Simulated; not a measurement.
**LaC2 (I4/mmm) as a reference phase**

A reference phase for chemical potentials: LaC2 (I4/mmm).

Calculated with an electronic-structure code; plane-wave PAW DFT, PBEsol; relaxation of a reference phase for chemical potentials; PAW set soft_1.

## Step 1: The starting structure

It takes space group I4/mmm (No. 139, tetragonal). Conventional cell: a = 3.950 Å, b = 3.950 Å, c = 6.570 Å, α = 90.00°, β = 90.00°, γ = 90.00°. Nearest to La lie 10 C at 2.64 to 2.87 Å. C has 1 C at 1.29 Å and 5 La at 2.64 to 2.87 Å nearest. Farther neighbours are not listed.

## Step 2: Reference phase

Lattice and positions are set free, within the symmetry that the program keeps.

Input file pbesol/input.yaml:

```yaml
crystal:
  lattice:
    - [-1.9751995, 1.9751995, 3.2849598]
    - [1.9751995, -1.9751995, 3.2849598]
    - [1.9751995, 1.9751995, -3.2849598]
  atoms:
    - { symbol: La, position: [0.0, 0.0, 0.0] }
    - { symbol: C, position: [0.40186144, 0.40186144, 0.0] }
    - { symbol: C, position: [0.59813856, 0.59813856, 0.0] }
basis:
  ecutwfc: 420
  xc_grid: 2
hamiltonian:
  xc: pbesol
  pseudopotentials: { kind: paw, paw: { folder: soft_1 }, xc_functional: pbe }
kpoints:
  mp_grid: { grid: [14, 14, 14] }
scf:
  occupations: { method: fermi_dirac, width: 0.05 }
  max_iter: 150
output:
  forces: true
  stress: true
relax:
  f_tol: 0.01
  max_steps: 60
  cell: {}
checkpoint:
  write: "../pbesol.run"
  compress: false
  write_wavefunctions: false
  write_every: 100000
```

Launch:

```bash
> dft run input.yaml --threads 4 --pin off --max-ram 15073MiB --backend cpu --events-out ev --progress --plain --runs-dir out
```

Numbers of over 12 decimals in the logs are rounded to 6 here.

The program printed:

```text
[... repeated set-up lines and file paths are left out, and long positions are rounded to six places ...]
Engine: dft, aarch64-unknown-linux-gnu
Pseudopotentials: kind: paw
Pseudopotential: La, paw, valence charge 11, recommended cutoff 420 eV (normal), soft_1/La.paw
Pseudopotential: C, paw, valence charge 4, recommended cutoff 420 eV (normal), soft_1/C.paw
Functional definition: PBEsol
  exchange = pbesol_x
  correlation = pbesol_c
Crystal: 3 atoms, lattice volume = 51.264 Å³
Basis set: ecut = 420 eV, 1007 PW (Γ), exchange–correlation on 60×60×60 points (8 copies of the dense FFT grid, shifted against one another)
Bands: 14, of which v1, the nominal top of the filled ones, is band 10 counted from 1 (9 counted from 0)
Symmetry: 16 space group operations
Space group: I4/mmm (ITA 139), of the structure as read, at distance tolerance 3.7e-5 Å
k-points: 244 of 2744
Non-local potential: La, projectors of the file, l = 0: 3, l = 1: 2, l = 2: 2, l = 3: 3
Non-local potential: C, projectors of the file, l = 0: 2, l = 1: 2, l = 2: 1
PAW form: soft (Blöchl's): semilocal exchange-correlation on the pseudo side does not see the compensation charge
PAW frozen core: La, regenerated for the run's functional, and the local potential with it (the file was generated under x = pbe(κ = 0.804, μ = 0.219515), c = pbe(β = 0.066725))
PAW frozen core: C, regenerated for the run's functional, and the local potential with it (the file was generated under x = pbe(κ = 0.804, μ = 0.219515), c = pbe(β = 0.066725))
PAW one-centre angular grid: La, 590 points (default); XC on 64 Gauss nodes
PAW one-centre angular grid: C, 110 points (default); XC on 64 Gauss nodes
Initial density: superposition of atomic densities (chi_scale 0.1, normalization cell, long waves kept (reshape's long-wave potential 0.00 eV rms))
Initial wavefunctions: pseudopotential atomic-orbital guess
Functional: x = pbesol(κ = 0.804, μ = 0.123457), c = pbesol(β = 0.046)
SCF iter   1: F=—  HF=-6655.940722 eV  |F-HF|=—  |Δ(HF+E_count)|=         —  Δρ=6.85e-2  dr2=2.33e0  ethr=3.10e-3  ⟨swp⟩=4.1  Hψ=15689  notcnv=0
preconditioner: auto → Kerker (q_TF=auto, 2.312 Å⁻¹)  [metal: Δε(μ)=0.029 eV  Ē_g=11.717 eV  σ=0.050 eV  W_gap=0.14  n_scr=14 (ndim 8)  ℏωp=21.4 eV  f_vac=0.000  D(μ)=1.00/eV (n_scr^D=8)]
SCF iter   2: F=—  HF=-6655.382921 eV  |F-HF|=—  |Δ(HF+E_count)|=   5.58e-1  Δρ=3.48e-2  dr2=5.09e-1  ethr=3.10e-3  ⟨swp⟩=2.1  Hψ=7818  notcnv=0
SCF iter   3: F=—  HF=-6655.221651 eV  |F-HF|=—  |Δ(HF+E_count)|=   1.61e-1  Δρ=6.70e-3  dr2=2.27e-2  ethr=2.68e-3  ⟨swp⟩=2.7  Hψ=6155  notcnv=0
SCF iter   4: F=—  HF=-6655.218848 eV  |F-HF|=—  |Δ(HF+E_count)|=   2.80e-3  Δρ=1.48e-3  dr2=1.54e-3  ethr=1.19e-4  ⟨swp⟩=2.8  Hψ=7619  notcnv=0
SCF iter   5: F=—  HF=-6655.219015 eV  |F-HF|=—  |Δ(HF+E_count)|=   1.66e-4  Δρ=3.30e-4  dr2=4.50e-5  ethr=8.09e-6  ⟨swp⟩=2.7  Hψ=5760  notcnv=0
SCF iter   6: F=—  HF=-6655.219034 eV  |F-HF|=—  |Δ(HF+E_count)|=   1.95e-5  Δρ=5.33e-5  dr2=1.09e-6  ethr=2.37e-7  ⟨swp⟩=2.7  Hψ=5435  notcnv=0
SCF iter   7: F=-6655.219035 eV  HF=-6655.219035 eV  |F-HF|=4.64e-9  |Δ(HF+E_count)|=   4.85e-7  Δρ=8.44e-6  dr2=3.78e-8  ethr=5.26e-10  ⟨swp⟩=5.0  Hψ=13548  notcnv=0
SCF 1 converged in 7 iterations: F = -6655.219035 eV  dr2 = 3.78e-8
  greatest PAW one-centre occupation: 0.971 electrons in one spin orbital (limit 2), on the La atom at site 0 (counted from 0), in its partial waves of l = 0
relax step   1: F+E_penalty+E_count = -6655.21903458 eV  Δ(F+E_penalty+E_count) = +0.000e0 eV  max|allowed force component| = 3.288e-1 eV/Å  Δτ_max = 0.0000 Å  P = -2.819 GPa  Ω = 51.264 Å³  (7 SCF iters, dr2 threshold 1.00e-7 eV, accepted)
[... the SCF cycles and remarks between the steps are left out from here to the last step ...]
relax step   2: F+E_penalty+E_count = -6655.11270740 eV  Δ(F+E_penalty+E_count) = +1.063e-1 eV  max|allowed force component| = 1.624e-1 eV/Å  Δτ_max = 0.0190 Å  P = +10.667 GPa  Ω = 45.243 Å³  energy of the carried Pulay correction = +5.156e-3 eV  (6 SCF iters, dr2 threshold 3.00e-7 eV, rejected (line search))
relax step   3: F+E_penalty+E_count = -6655.23963519 eV  Δ(F+E_penalty+E_count) = -2.060e-2 eV  max|allowed force component| = 7.299e-2 eV/Å  Δτ_max = 0.0054 Å  P = -0.383 GPa  Ω = 49.727 Å³  energy of the carried Pulay correction = +1.258e-3 eV  (9 SCF iters, accepted)
relax step   4: F+E_penalty+E_count = -6655.24022681 eV  Δ(F+E_penalty+E_count) = -5.916e-4 eV  max|allowed force component| = 2.095e-2 eV/Å  Δτ_max = 0.0001 Å  P = -0.122 GPa  Ω = 49.477 Å³  energy of the carried Pulay correction = +1.466e-3 eV  (4 SCF iters, dr2 threshold 3.00e-7 eV, accepted)
relax step   5: F+E_penalty+E_count = -6655.24035944 eV  Δ(F+E_penalty+E_count) = -1.326e-4 eV  max|allowed force component| = 7.329e-3 eV/Å  Δτ_max = 0.0005 Å  P = -0.013 GPa  Ω = 49.473 Å³  energy of the carried Pulay correction = +1.469e-3 eV  (3 SCF iters, dr2 threshold 3.00e-7 eV, accepted)
relax step   6: F+E_penalty+E_count = -6655.23911430 eV  Δ(F+E_penalty+E_count) = +1.245e-3 eV  max|allowed force component| = 8.126e-3 eV/Å  Δτ_max = 0.0000 Å  P = -0.054 GPa  Ω = 49.473 Å³  stress off target by 6.68e-2 GPa  SCF on the basis re-selected at this cell (its energy is not comparable with the rows above)  (5 SCF iters)
relax step   7: F+E_penalty+E_count = -6655.23914433 eV  Δ(F+E_penalty+E_count) = -3.004e-5 eV  max|allowed force component| = 9.445e-4 eV/Å  Δτ_max = 0.0002 Å  P = -0.002 GPa  Ω = 49.445 Å³  energy of the carried Pulay correction = +2.353e-5 eV  (3 SCF iters, dr2 threshold 1.11e-8 eV, accepted)
iter 1 solved again at ethr=1.15e-7 eV; its pass at ethr=3.10e-3 eV (dr2=2.18e-5 eV) is discarded
SCF iter   1: F=—  HF=-6655.239121 eV  |F-HF|=—  |Δ(HF+E_count)|=         —  Δρ=4.31e-6  dr2=9.66e-9  ethr=1.15e-7  ⟨swp⟩=3.7  Hψ=27078  notcnv=0
SCF iter   2: F=—  HF=-6655.239121 eV  |F-HF|=—  |Δ(HF+E_count)|=   4.00e-8  Δρ=2.95e-6  dr2=5.22e-9  ethr=5.09e-11  ⟨swp⟩=2.8  Hψ=6271  notcnv=0
SCF iter   3: F=—  HF=-6655.239121 eV  |F-HF|=—  |Δ(HF+E_count)|=  5.23e-10  Δρ=9.90e-7  dr2=6.50e-10  ethr=2.75e-11  ⟨swp⟩=2.2  Hψ=4950  notcnv=0
SCF iter   4: F=—  HF=-6655.239121 eV  |F-HF|=—  |Δ(HF+E_count)|=  1.54e-10  Δρ=3.20e-7  dr2=5.76e-11  ethr=3.42e-12  ⟨swp⟩=2.0  Hψ=4521  notcnv=0
SCF iter   5: F=-6655.239121 eV  HF=-6655.239121 eV  |F-HF|=9.09e-13  |Δ(HF+E_count)|=  5.46e-12  Δρ=5.67e-8  dr2=1.34e-12  ethr=1.00e-12  ⟨swp⟩=6.1  Hψ=15186  notcnv=0
SCF 8 converged in 5 iterations: F = -6655.239121 eV  dr2 = 1.34e-12
relax step   8: F+E_penalty+E_count = -6655.23912130 eV  Δ(F+E_penalty+E_count) = +2.303e-5 eV  max|allowed force component| = 9.904e-4 eV/Å  Δτ_max = 0.0000 Å  P = -0.003 GPa  Ω = 49.445 Å³  stress off target by 4.36e-3 GPa  SCF on the basis re-selected at this cell (its energy is not comparable with the rows above)  (5 SCF iters)
basis re-selected at this cell: Δ(F+E_penalty+E_count) = +2.303e-5 eV, ΔP = -0.001 GPa vs the last step (what re-selecting the basis moved, of the pressure what is left beyond the Pulay correction that the steps carried, after the strain that the cell walked [...]
SCF converged after 5 iterations
Free energy (F): -6655.239121 eV
Harris-Foulkes:  -6655.239121 eV  (|F-HF|=9.09e-13)
Internal energy: -6655.230899 eV  (E = F + TS)
E sigma→0 (E₀):  -6655.235010 eV
Entropy (-TS):   -0.008223 eV (-2.741 meV/atom)
Fermi energy:    10.573764 eV
--- Per-component energies (eV) ---
  E_band       = -23.108704
  E_kinetic    = 354.478132
  E_local      = -469.412494  (includes V_loc(G=0)·N_el)
  E_nonlocal   = 138.265077
  E_hartree    = 151.057814
  E_xc         = -234.014894
  E_vxc        = -258.529784  (∫ρ·V_xc dr)
  E_paw        = -5520.916861  (= ΣΔE_a)
  E_vpaw       = -90.025292  (= ΣTr[D̂ρ^β])
  E_aug_tail   = 0.000031  (compensation charges beyond the density's cutoff)
  E_ewald      = -1074.898940
  E_core_change = 0.211237  (= ΣΔE_core)
  E_smearing   = -0.008223  (= −TS)
  E_closure    = -0.000000  (closes the sum)
  Σ components = -6655.239121   (vs F -6655.239121, Δ=0.00e0)
--- Forces (eV/Å), atoms counted from 1 ---
  atom   1  La     0.00000000     0.00000000     0.00000000
  atom   2  C      0.00000000     0.00000000     0.00099037
  atom   3  C      0.00000000     0.00000000    -0.00099037
  max |Σ_I F_I| component: 7.63e-17 eV/Å
--- Stress (GPa, compression-positive) ---
       -0.002312       0.000000       0.000000
        0.000000      -0.002312      -0.000000
        0.000000       0.000000      -0.004361
  P = ⅓ Tr σ = -0.0030 GPa (-0.030 kbar)
--- Relaxed structure (6 steps of the walk, 5 accepted, 2 SCFs on fresh bases) ---
  F+E_penalty+E_count = -6655.23912130 eV   max|allowed force component| = 9.904e-4 eV/Å   (the final SCF, on the basis selected at the relaxed cell)
  cell:  # Å, volume = 49.4453 Å³
    - [-1.945957, 1.945957, 3.264364]
    - [1.945957, -1.945957, 3.264364]
    - [1.945957, 1.945957, -3.264364]
  atoms:
    - { symbol: La, position: [0, 0, 0] }
    - { symbol: C, position: [0.400921, 0.400921, 0] }
    - { symbol: C, position: [0.599079, 0.599079, 0] }
```

Elapsed: 21 s, on 4 threads of Arm Neoverse V1, shared host; peak memory 0.5 GiB.

Step by step:

```tsv
step	energy less that of the first step (eV)	largest force component (eV/Å)	pressure (GPa)	volume (Å³)
1	0.0000	0.3288	-2.82	51.26
2	0.1063	0.1624	10.67	45.24
3	-0.0206	0.0730	-0.38	49.73
4	-0.0212	0.0209	-0.12	49.48
5	-0.0213	0.0073	-0.01	49.47
6	-0.0201	0.0081	-0.05	49.47
7	-0.0201	0.0009	0.00	49.45
8*	-0.0201	0.0010	0.00	49.45
```

Relaxation steps marked * repeat the geometry before them on a plane-wave basis chosen anew for their cell, so energy and pressure can jump there. The log counts 2 steps on a newly chosen plane-wave basis, not all of them marked here; energy and pressure can jump at such steps. Relaxation step 2 was tried and not accepted.

Forces are held to the 16 operations that the run works with; a distortion that breaks them can't arise in this run.

```tsv
conventional cell, symmetrised	before	after	change
a (Å)	3.950	3.892	-1.5 %
b (Å)	3.950	3.892	-1.5 %
c (Å)	6.570	6.529	-0.6 %
volume (Å³/atom)	17.09	16.48	-3.5 %
```

Final coordinates:

```xyz
3
Lattice="-1.9460 1.9460 3.2644 1.9460 -1.9460 3.2644 1.9460 1.9460 -3.2644" Properties=species:S:1:pos:R:3 pbc="T T T"
La    0.0000    0.0000    0.0000
C     0.0000    0.0000    2.6175
C     0.0000    0.0000    3.9112
```

This step gave:

- energy per atom on the program's zero: -2218.4117 eV

The relaxation ends with a largest force component of 9.9e-4 eV/Å and a pressure of 0.00 GPa.

## Step 3: What came out

```
formation energy from La (dhcp) and C (diamond) : -0.142 eV/atom
volume per atom, start and end                  : 17.09 and 16.48 Å³
cell vectors at the end, lengths                : 4.270, 4.270, 4.270 Å
```

What this shows: The cell shrank by 3.5 % in volume. First to last step the energy falls by 0.020 eV, across changes of basis; the largest move, 0.006 Å, is that of C2 and 1 other atom alike. The energy per atom is on the program's own zero and has a meaning only in differences between runs alike.

[Logs are printed without paths, hosts, clocks, repeated set-up lines and the standing remarks that a program may print on its own settings, such as how far it seeks lower states.]

[Elemental Th, Pa, Ac and Ra were run at their measured lattice, without relaxation.]

[Hosts, paths, dates, database ids (printed as entryN), source tags and the programs' standing remarks are cut or masked in the printed files.]
